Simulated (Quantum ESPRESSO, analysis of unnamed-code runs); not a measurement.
Records of electronic-structure calculations.

## AlAs (F-43m):H_i (0), modes by finite differences (Quantum ESPRESSO)

The cell holds 55 atoms: 27 Al, 27 As and 1 H. Its edges and angles: a = 12.163 Å, b = 12.163 Å, c = 12.163 Å, α = 60.0°, β = 60.0°, γ = 60.0°. It derives from AlAs. Nearest the centre at fractional (0.469, 0.469, 0.261): H55 at 0.53 Å, As28 at 1.10 Å, Al45 at 2.53 Å, Al33 at 2.53 Å, Al27 at 2.54 Å, As44 at 2.97 Å, As32 at 2.97 Å, As26 at 2.97 Å.

| Quantity | Value |
| --- | --- |
| method | Quantum ESPRESSO plane-wave DFT, PBE, GBRV 1.5 PBE potentials; relaxation of all atoms of a defect supercell at fixed charge in a uniform background (and 2 further levels or steps) |
| program | Quantum ESPRESSO 7.5 and analysis of the unnamed code runs 0.2.0 |
| settings of one run | cutoff 612.256 eV, 117 bands, valence H: 1.0, As: 5.0, Al: 3.0 e, potential kinds H: us, As: us, Al: us |
| cost | 49 runs, 1.9 h in all on 4 MPI ranks of Arm Neoverse V1, shared host (the runs of this entry) |
| notes | The program’s warnings: negative rho. Limits: harmonic modes at zero temperature, one cell at the zone centre, and PBE’s own bond lengths, which move frequencies by a few per cent; hydrogen in a bridge or a short hydrogen bond is strongly anharmonic, and modes on the outer displaced atoms depend on the cut. |
| atoms displaced | 8 |
| highest modes | 1564, 543 (2 modes), 341, 339 (2 modes) cm⁻¹ |
| highest mode lies on | H55, share 0.99 |

The highest mode lies at 1564 cm⁻¹, with a share of 0.99 on H55. In the relaxed cell the nearest neighbours of H55 are As28 at 1.63 Å, As44 at 2.68 Å and As26 at 2.68 Å.

[Hosts, paths, dates, database ids (printed as entryN), source tags and the programs' standing remarks are cut or masked in the printed files.]
